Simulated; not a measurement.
# La2O3 (P-3m1) under biaxial strain in the (0001) plane, that of a and b

Aim: how do the optical modes of La2O3 (P-3m1) shift and split under this strain?

Calculated with an electronic-structure code; DFT LDA, scalar-relativistic, plane waves, PAW; PAW set soft_1.

This is a report of a sequence of runs, with most program output left out.

### Step 1. The starting structure

The structure is trigonal, space group P-3m1 (No. 164). The conventional cell has a = 3.931 Å, b = 3.931 Å, c = 6.112 Å, α = 90.00°, β = 90.00°, γ = 120.00°. O has 4 La at 2.36 to 2.44 Å nearest. Nearest to O lie 6 La at 2.72 Å. La has 7 O at 2.36 to 2.72 Å nearest. Farther neighbours and most contacts between anions are not listed.

### Step 2. Relaxation

Harmonic phonons are second derivatives at a point where the forces vanish, and they are wanted at zero stress, so atoms and cell are relaxed first.

input.yaml reads:

```yaml
crystal:
  lattice:
    - [3.930777878, 0.0, 0.0]
    - [-1.965388939, 3.404153499, 0.0]
    - [0.0, 0.0, 6.11195352]
  atoms:
    - { symbol: O, position: [0.66666667, 0.33333333, 0.35410935] }
    - { symbol: O, position: [0.33333333, 0.66666667, 0.64589065] }
    - { symbol: O, position: [0.0, 0.0, 0.0] }
    - { symbol: La, position: [0.66666667, 0.33333333, 0.75376432] }
    - { symbol: La, position: [0.33333333, 0.66666667, 0.24623568] }
kpoints:
  mp_grid: { grid: [9, 9, 4] }
hamiltonian:
  xc: lda
  pseudopotentials: { kind: paw, paw: { folder: soft_1 }, xc_functional: pbe }
scf:
  occupations: { method: gaussian, width: 0.02 }
output:
  forces: true
  stress: true
  eigenvalues: true
relax:
  adjacent_minimum: "off"
  f_tol: 0.005
  max_steps: 80
  cell: { stress_tol: 0.05 }
```

Command:

```
$ dft run input.yaml --threads 8 --pin off --max-ram 16384MiB --backend cpu --events-out ev --progress --plain --runs-dir out
```

Elapsed: 17 s, on 8 threads of Arm Neoverse N1, shared host; peak memory 0.51 GiB.

Relaxation path:

| step | energy less that of the first step (eV) | largest force component (eV/Å) | pressure (GPa) | volume (Å³) |
| --- | --- | --- | --- | --- |
| 1 | 0.0000 | 0.1684 | -6.30 | 81.78 |
| 2 | 0.0748 | 0.4446 | 10.50 | 72.69 |
| 3 | -0.0848 | 0.0499 | -0.62 | 78.24 |
| 4 | -0.0870 | 0.0266 | 0.06 | 77.81 |
| 5 | -0.0872 | 0.0070 | 0.00 | 77.81 |
| 6 | -0.0871 | 0.0018 | 0.00 | 77.82 |
| 7* | -0.0799 | 0.0019 | -0.18 | 77.82 |
| 8 | -0.0802 | 0.0005 | 0.00 | 77.71 |
| 9* | -0.0800 | 0.0005 | -0.01 | 77.71 |

Relaxation steps marked * repeat the geometry before them on a plane-wave basis chosen anew for their cell, so energy and pressure can jump there. Relaxation step 2 was tried and not accepted.

The run keeps the 12 symmetry operations that it works with, so distortions that break them were not tested.

| conventional cell, symmetrised | before | after | change |
| --- | --- | --- | --- |
| a (Å) | 3.931 | 3.883 | -1.2 % |
| b (Å) | 3.931 | 3.883 | -1.2 % |
| c (Å) | 6.112 | 5.951 | -2.6 % |
| volume (Å³/atom) | 16.36 | 15.54 | -5.0 % |

The atoms that moved most (Å, as changes of fractional coordinates times the final cell):

| atom | dx | dy | dz | length |
| --- | --- | --- | --- | --- |
| La4 | 0.000 | 0.000 | 0.013 | 0.013 |
| La5 | 0.000 | 0.000 | -0.013 | 0.013 |

The relaxed structure:

```xyz
5
Lattice="3.8830 0.0000 0.0000 -1.9415 3.3628 0.0000 0.0000 0.0000 5.9514" Properties=species:S:1:pos:R:3 pbc="T T T"
O     1.9415    1.1209    2.1033
O     0.0000    2.2419    3.8480
O     0.0000    0.0000    0.0000
La    1.9415    1.1209    4.4993
La    0.0000    2.2419    1.4520
```

This step gave:

```
pressure          : -0.007312 GPa
gap on the k-mesh : 3.761 eV
volume per atom   : 15.54 Å³
```

In this step the volume went from 16.36 to 15.54 Å³/atom.

### Step 3. Tight relaxation

Phonons need small forces and stress, so the relaxation is finished with tight tolerances on 9×9×4 k points.

input.yaml, the sections that differ from step 2:

```yaml
crystal:
  lattice:
    - [3.8830423842, 0.0, 0.0]
    - [-1.9415211921, 3.3628133487, 0.0]
    - [0.0, 0.0, 5.9513835811]
  atoms:
    - { symbol: O, position: [0.6666666667, 0.3333333333, 0.3534203769] }
    - { symbol: O, position: [0.3333333333, 0.6666666667, 0.6465796231] }
    - { symbol: O, position: [0.0, 0.0, 0.0] }
    - { symbol: La, position: [0.6666666667, 0.3333333333, 0.7560169117] }
    - { symbol: La, position: [0.3333333333, 0.6666666667, 0.2439830883] }
scf:
  occupations: { method: fixed }
relax:
  adjacent_minimum: "off"
  f_tol: 0.001
  max_steps: 60
  cell: { stress_tol: 0.01 }
# kpoints, hamiltonian, output: as in step 2
```

The job ended after 6.9 s (8 threads; peak memory 0.49 GiB; 47 s of CPU time).

Little changed from the start: no atom moved by 0.005 Å and no cell edge by 0.1 %.

This step gave:

| Item | Value |
| --- | --- |
| pressure | -3.14e-4 GPa |

The largest force component left is 0.45 meV/Å and the pressure is 0.000 GPa, within the tolerances set. The cell now holds 15.54 Å³/atom.

### Step 4. Modes at rest

The modes at rest are the reference of the series, and the response to a field gives the dielectric tensor and the Born charges.

input.yaml, the sections that differ from step 3:

```yaml
crystal:
  lattice:
    - [3.8831065476, 0.0, 0.0]
    - [-1.9415532738, 3.3628689158, 0.0]
    - [0.0, 0.0, 5.9507248157]
  atoms:
    - { symbol: O, position: [0.6666666667, 0.3333333333, 0.353388712] }
    - { symbol: O, position: [0.3333333333, 0.6666666667, 0.646611288] }
    - { symbol: O, position: [0.0, 0.0, 0.0] }
    - { symbol: La, position: [0.6666666667, 0.3333333333, 0.7560294706] }
    - { symbol: La, position: [0.3333333333, 0.6666666667, 0.2439705294] }
output:
  eigenvalues: true
phonons:
  method: dfpt
  dielectric: true
  rigid_motions: translations
# kpoints, hamiltonian, scf: as in step 3
# relax: removed
```

Wall time 97 s (8 threads); peak memory 1.2 GiB.

This step gave:

| Property | Result |
| --- | --- |
| sum-rule residual before enforcement | 2.28e-4 eV/Å² |
| miss of the charge sum rule | 0.001875 e |
| estimated error of the dielectric tensor | 0.01279 |
| estimated error of the Born charges | 0.01404 e |
| point group | -3m |
| highest optical mode at the zone centre (no LO-TO term) | 447.4 cm⁻¹ |
| lowest optical zone-centre mode | 107.9 cm⁻¹ |
| mean high-frequency dielectric constant | 4.904 |
| largest Born charge (third of the trace) | 4.108 e |
| mean static dielectric constant | 24.31 |
| top of the zone-centre spectrum with the field | 563.1 cm⁻¹ |

Without the LO-TO term. Patterns of degenerate modes are one choice out of their space. The modes at Γ (shares of kinetic energy by element, %):

| mode | frequency (cm⁻¹) | symmetry | O % | La % |
| --- | --- | --- | --- | --- |
| 1 | 0.0 | acoustic | 15 | 85 |
| 2 | 0.0 | acoustic | 15 | 85 |
| 3 | 0.0 | acoustic | 15 | 85 |
| 4 | 107.9 | Eg | 2 | 98 |
| 5 | 107.9 | Eg | 2 | 98 |
| 6 | 199.7 | A1g | 4 | 96 |
| 7 | 203.8 | Eu | 91 | 9 |
| 8 | 203.8 | Eu | 91 | 9 |
| 9 | 207.2 | A2u | 87 | 13 |
| 10 | 375.3 | Eu | 94 | 6 |
| 11 | 375.3 | Eu | 94 | 6 |
| 12 | 396.9 | A1g | 96 | 4 |
| 13 | 407.8 | Eg | 98 | 2 |
| 14 | 407.8 | Eg | 98 | 2 |
| 15 | 447.4 | A2u | 99 | 1 |

Displacements in mode 5 (107.9 cm⁻¹), the largest set to 1:
```
O1   0.00 -0.46  0.00
O2   0.00  0.46  0.00
O3   0.00  0.00  0.00
La4  0.00  1.00  0.00
La5  0.00 -1.00  0.00
```

Displacements in mode 15 (447.4 cm⁻¹), the largest set to 1:
```
O1   0.00  0.00 -0.89
O2   0.00  0.00 -0.89
O3   0.00  0.00  1.00
La4  0.00  0.00  0.05
La5  0.00  0.00  0.05
```

Optical modes at the zone centre, without and with the macroscopic field of the longitudinal modes; each column is sorted by frequency, so a row need not hold one and the same mode. Modes with and without the field, by row:

| rank among optical modes | no field (cm⁻¹) | q along (1, 0, 0) (cm⁻¹) | q along (0, 0, 1) (cm⁻¹) |
| --- | --- | --- | --- |
| 1 | 107.9 | 107.9 | 107.9 |
| 2 | 107.9 | 107.9 | 107.9 |
| 3 | 199.7 | 199.7 | 199.7 |
| 4 | 203.8 | 203.8 | 203.8 |
| 5 | 203.8 | 207.2 | 203.8 |
| 6 | 207.2 | 300.1 | 375.3 |
| 7 | 375.3 | 375.3 | 375.3 |
| 8 | 375.3 | 396.9 | 396.9 |
| 9 | 396.9 | 407.8 | 401.8 |
| 10 | 407.8 | 407.8 | 407.8 |
| 11 | 407.8 | 447.4 | 407.8 |
| 12 | 447.4 | 563.1 | 521.6 |

Born charge (rows field, columns displacement) (e), principal values of the symmetric part by kind of site:

| atom | atoms with these values | low | middle | high | mean |
| --- | --- | --- | --- | --- | --- |
| O1 | 2 | -2.85 | -2.85 | -2.59 | -2.76 |
| O3 | 1 | -2.74 | -2.74 | -2.57 | -2.69 |
| La4 | 2 | 3.87 | 4.23 | 4.23 | 4.11 |

In full for O3:

```
-2.74  0.00  0.00
 0.00 -2.74  0.00
 0.00  0.00 -2.57
```

High-frequency dielectric tensor:

```
4.92 0.00 0.00
0.00 4.92 0.00
0.00 0.00 4.88
```

Static dielectric tensor (ions relaxed, fixed cell):

```
24.00  0.00  0.00
 0.00 24.00  0.00
 0.00  0.00 24.93
```

Transverse modes. Lines of the infrared spectrum (strongest = 100):

| position (cm⁻¹) | label | relative intensity |
| --- | --- | --- |
| 108 | Eg | 0.0 |
| 200 | A1g | 0.0 |
| 204 | Eu | 100 |
| 207 | A2u | 64 |
| 375 | Eu | 67 |
| 397 | A1g | 0.0 |
| 408 | Eg | 0.0 |
| 447 | A2u | 6.5 |

Before it was imposed, the acoustic sum rule was missed by 2.3e-4 eV/Å² and the charge sum rule by 0.0019 e. Small misses are needed for a sound result but don't prove that mesh and cutoff are converged. The lowest optical mode is real, 108 cm⁻¹.

### Step 5. Relaxation of a member: biaxial strain of +4 % in the (0001) plane, that of a and b

The cell takes a biaxial strain of +4 % in the (0001) plane, that of a and b. The strained lengths are held, while the rest of the cell and the atoms relax.

input.yaml, the sections that differ from step 4:

```yaml
crystal:
  lattice:
    - [4.0384308095, 0.0, 0.0]
    - [-2.0192154047, 3.4973836724, 0.0]
    - [0.0, 0.0, 5.701616277]
  atoms:
    - { symbol: O, position: [0.6666666667, 0.3333333333, 0.3461683689] }
    - { symbol: O, position: [0.3333333333, 0.6666666667, 0.6538316311] }
    - { symbol: O, position: [0.0, 0.0, 0.0] }
    - { symbol: La, position: [0.6666666667, 0.3333333333, 0.7588281936] }
    - { symbol: La, position: [0.3333333333, 0.6666666667, 0.2411718064] }
output:
  forces: true
  stress: true
  eigenvalues: true
relax:
  adjacent_minimum: "off"
  f_tol: 0.001
  max_steps: 60
  cell: { stress_tol: 0.01, fix: [a, b, gamma] }
# kpoints, hamiltonian, scf: as in step 4
# phonons: removed
```

The job ended after 16 s (8 threads; peak memory 0.5 GiB; 1.9 min of CPU time).

The steps of the relaxation:

| step | energy less that of the first step (eV) | largest force component (eV/Å) | pressure (GPa) | volume (Å³) |
| --- | --- | --- | --- | --- |
| 1 | 0.0000 | 0.1061 | -6.88 | 80.53 |
| 2 | -0.0038 | 0.2373 | -4.07 | 78.50 |
| 3 | -0.0086 | 0.0440 | -5.68 | 79.54 |
| 4 | -0.0091 | 0.0157 | -5.45 | 79.41 |
| 5 | -0.0091 | 0.0016 | -5.44 | 79.41 |
| 6 | -0.0091 | 0.0000 | -5.44 | 79.40 |
| 7* | -0.0067 | 0.0001 | -5.49 | 79.40 |
| 8 | -0.0069 | 0.0004 | -5.42 | 79.34 |
| 9* | -0.0067 | 0.0003 | -5.42 | 79.34 |

Relaxation steps marked * repeat the geometry before them on a plane-wave basis chosen anew for their cell, so energy and pressure can jump there. Relaxation step 2 was tried and not accepted.

Forces are held to the 12 operations that the run works with; a distortion that breaks them can't arise in this run.

| conventional cell, symmetrised | before | after | change |
| --- | --- | --- | --- |
| a (Å) | 4.038 | 4.038 | -0.0 % |
| b (Å) | 4.038 | 4.038 | -0.0 % |
| c (Å) | 5.702 | 5.617 | -1.5 % |
| volume (Å³/atom) | 16.11 | 15.87 | -1.5 % |

The atoms that moved most (Å, as changes of fractional coordinates times the final cell):

| atom | dx | dy | dz | length |
| --- | --- | --- | --- | --- |
| O2 | 0.000 | 0.000 | 0.015 | 0.015 |
| O1 | 0.000 | 0.000 | -0.015 | 0.015 |
| La4 | 0.000 | 0.000 | 0.007 | 0.007 |
| La5 | 0.000 | 0.000 | -0.007 | 0.007 |

The relaxed structure:

```xyz
5
Lattice="4.0384 0.0000 0.0000 -2.0192 3.4974 0.0000 0.0000 0.0000 5.6172" Properties=species:S:1:pos:R:3 pbc="T T T"
O     2.0192    1.1658    1.9292
O     0.0000    2.3316    3.6880
O     0.0000    0.0000    0.0000
La    2.0192    1.1658    4.2694
La    0.0000    2.3316    1.3479
```

Numbers from this step:

```
pressure          : -5.419 GPa
gap on the k-mesh : 3.379 eV
volume per atom   : 15.87 Å³
```

The largest force component left is 0.33 meV/Å.

### Step 6. Zone-centre modes of the member: biaxial strain of +4 % in the (0001) plane, that of a and b

The zone-centre modes follow for biaxial strain of +4 % in the (0001) plane, that of a and b, with the response to a field.

input.yaml, the sections that differ from step 5:

```yaml
crystal:
  lattice:
    - [4.0384308095, 0.0, 0.0]
    - [-2.0192154047, 3.4973836724, 0.0]
    - [0.0, 0.0, 5.6172159178]
  atoms:
    - { symbol: O, position: [0.6666666667, 0.3333333333, 0.3434402724] }
    - { symbol: O, position: [0.3333333333, 0.6666666667, 0.6565597276] }
    - { symbol: O, position: [0.0, 0.0, 0.0] }
    - { symbol: La, position: [0.6666666667, 0.3333333333, 0.7600477391] }
    - { symbol: La, position: [0.3333333333, 0.6666666667, 0.2399522609] }
output:
  eigenvalues: true
phonons:
  method: dfpt
  dielectric: true
  rigid_motions: translations
# kpoints, hamiltonian, scf: as in step 5
# relax: removed
```

Wall time 1.7 min (8 threads); peak memory 1.2 GiB; 12 min of CPU time.

This step gave:

| Item | Value |
| --- | --- |
| sum-rule residual before enforcement | 2.50e-4 eV/Å² |
| miss of the charge sum rule | 0.003505 e |
| estimated error of the dielectric tensor | 0.01353 |
| estimated error of the Born charges | 0.01590 e |
| highest optical mode at the zone centre (no LO-TO term) | 433.6 cm⁻¹ |
| lowest optical zone-centre mode | 107.1 cm⁻¹ |
| mean high-frequency dielectric constant | 4.991 |
| largest Born charge (third of the trace) | 4.117 e |
| mean static dielectric constant | 31.07 |
| top of the zone-centre spectrum with the field | 533.7 cm⁻¹ |

Without the LO-TO term. Patterns of degenerate modes are one choice out of their space. The modes at Γ (shares of kinetic energy by element, %):

| mode | frequency (cm⁻¹) | symmetry | O % | La % |
| --- | --- | --- | --- | --- |
| 1 | 0.0 | acoustic | 15 | 85 |
| 2 | 0.0 | acoustic | 15 | 85 |
| 3 | 0.0 | acoustic | 15 | 85 |
| 4 | 107.1 | Eg | 1 | 99 |
| 5 | 107.1 | Eg | 1 | 99 |
| 6 | 173.7 | Eu | 89 | 11 |
| 7 | 173.7 | Eu | 89 | 11 |
| 8 | 200.8 | A2u | 87 | 13 |
| 9 | 206.3 | A1g | 2 | 98 |
| 10 | 349.5 | Eu | 96 | 4 |
| 11 | 349.5 | Eu | 96 | 4 |
| 12 | 362.9 | Eg | 99 | 1 |
| 13 | 362.9 | Eg | 99 | 1 |
| 14 | 376.3 | A1g | 98 | 2 |
| 15 | 433.6 | A2u | 98 | 2 |

Transverse modes. Lines of the infrared spectrum (strongest = 100):

| position (cm⁻¹) | label | relative intensity |
| --- | --- | --- |
| 107 | Eg | 0.0 |
| 174 | Eu | 100 |
| 201 | A2u | 52 |
| 206 | A1g | 0.0 |
| 350 | Eu | 32 |
| 363 | Eg | 0.0 |
| 376 | A1g | 0.0 |
| 434 | A2u | 10 |

Without the LO-TO term the lowest optical mode is real, 107 cm⁻¹, and the highest lies at 433.6 cm⁻¹.

### Step 7. Relaxation of a member: biaxial strain of -4 % in the (0001) plane, that of a and b

The cell takes a biaxial strain of -4 % in the (0001) plane, that of a and b. The strained lengths are held, while the rest of the cell and the atoms relax.

input.yaml, the sections that differ from step 6:

```yaml
crystal:
  lattice:
    - [3.7277822856, 0.0, 0.0]
    - [-1.8638911428, 3.2283541591, 0.0]
    - [0.0, 0.0, 6.1893467822]
  atoms:
    - { symbol: O, position: [0.6666666667, 0.3333333333, 0.3596363263] }
    - { symbol: O, position: [0.3333333333, 0.6666666667, 0.6403636737] }
    - { symbol: O, position: [0.0, 0.0, 0.0] }
    - { symbol: La, position: [0.6666666667, 0.3333333333, 0.7546916911] }
    - { symbol: La, position: [0.3333333333, 0.6666666667, 0.2453083089] }
output:
  forces: true
  stress: true
  eigenvalues: true
relax:
  adjacent_minimum: "off"
  f_tol: 0.001
  max_steps: 60
  cell: { stress_tol: 0.01, fix: [a, b, gamma] }
# kpoints, hamiltonian, scf: as in step 6
# phonons: removed
```

The job ended after 15 s (8 threads; peak memory 0.49 GiB).

The steps of the relaxation:

| step | energy less that of the first step (eV) | largest force component (eV/Å) | pressure (GPa) | volume (Å³) |
| --- | --- | --- | --- | --- |
| 1 | 0.0000 | 0.1544 | 9.68 | 74.49 |
| 2 | 0.0066 | 0.1814 | 5.71 | 76.31 |
| 3 | -0.0056 | 0.0202 | 7.75 | 75.33 |
| 4 | -0.0056 | 0.0105 | 7.70 | 75.37 |
| 5 | -0.0055 | 0.0022 | 7.67 | 75.38 |
| 6 | -0.0055 | 0.0000 | 7.67 | 75.38 |
| 7* | -0.0081 | 0.0001 | 7.73 | 75.38 |
| 8 | -0.0080 | 0.0001 | 7.65 | 75.42 |
| 9* | -0.0081 | 0.0001 | 7.65 | 75.42 |

Relaxation steps marked * repeat the geometry before them on a plane-wave basis chosen anew for their cell, so energy and pressure can jump there. Relaxation step 2 was tried and not accepted.

Forces are held to the 12 operations that the run works with; a distortion that breaks them can't arise in this run.

| conventional cell, symmetrised | before | after | change |
| --- | --- | --- | --- |
| a (Å) | 3.728 | 3.728 | -0.0 % |
| b (Å) | 3.728 | 3.728 | -0.0 % |
| c (Å) | 6.189 | 6.267 | +1.3 % |
| volume (Å³/atom) | 14.90 | 15.08 | +1.3 % |

The atoms that moved most (Å, as changes of fractional coordinates times the final cell):

| atom | dx | dy | dz | length |
| --- | --- | --- | --- | --- |
| O2 | 0.000 | 0.000 | -0.012 | 0.012 |
| O1 | 0.000 | 0.000 | 0.012 | 0.012 |

The relaxed structure:

```cif
data_structure
_symmetry_space_group_name_H-M 'P 1'
_symmetry_Int_Tables_number 1
_cell_length_a 3.7278
_cell_length_b 3.7278
_cell_length_c 6.2673
_cell_angle_alpha 90.000
_cell_angle_beta 90.000
_cell_angle_gamma 120.000
_cell_volume 75.42
loop_
_atom_site_label
_atom_site_type_symbol
_atom_site_fract_x
_atom_site_fract_y
_atom_site_fract_z
_atom_site_occupancy
O1 O 0.66667 0.33333 0.36162 1
O2 O 0.33333 0.66667 0.63838 1
O3 O 0.00000 0.00000 0.00000 1
La4 La 0.66667 0.33333 0.75455 1
La5 La 0.33333 0.66667 0.24545 1
```

This step gave:

```
pressure          : 7.651 GPa
gap on the k-mesh : 3.491 eV
volume per atom   : 15.08 Å³
```

The largest force component left is 0.090 meV/Å.

(Part 1 of 2 ends here.)

[Logs are printed without paths, hosts, clocks, repeated set-up lines and the standing remarks that a program may print on its own settings, such as how far it seeks lower states.]

[Hosts, paths, dates, database ids (printed as entryN), source tags and the programs' standing remarks are cut or masked in the printed files.]
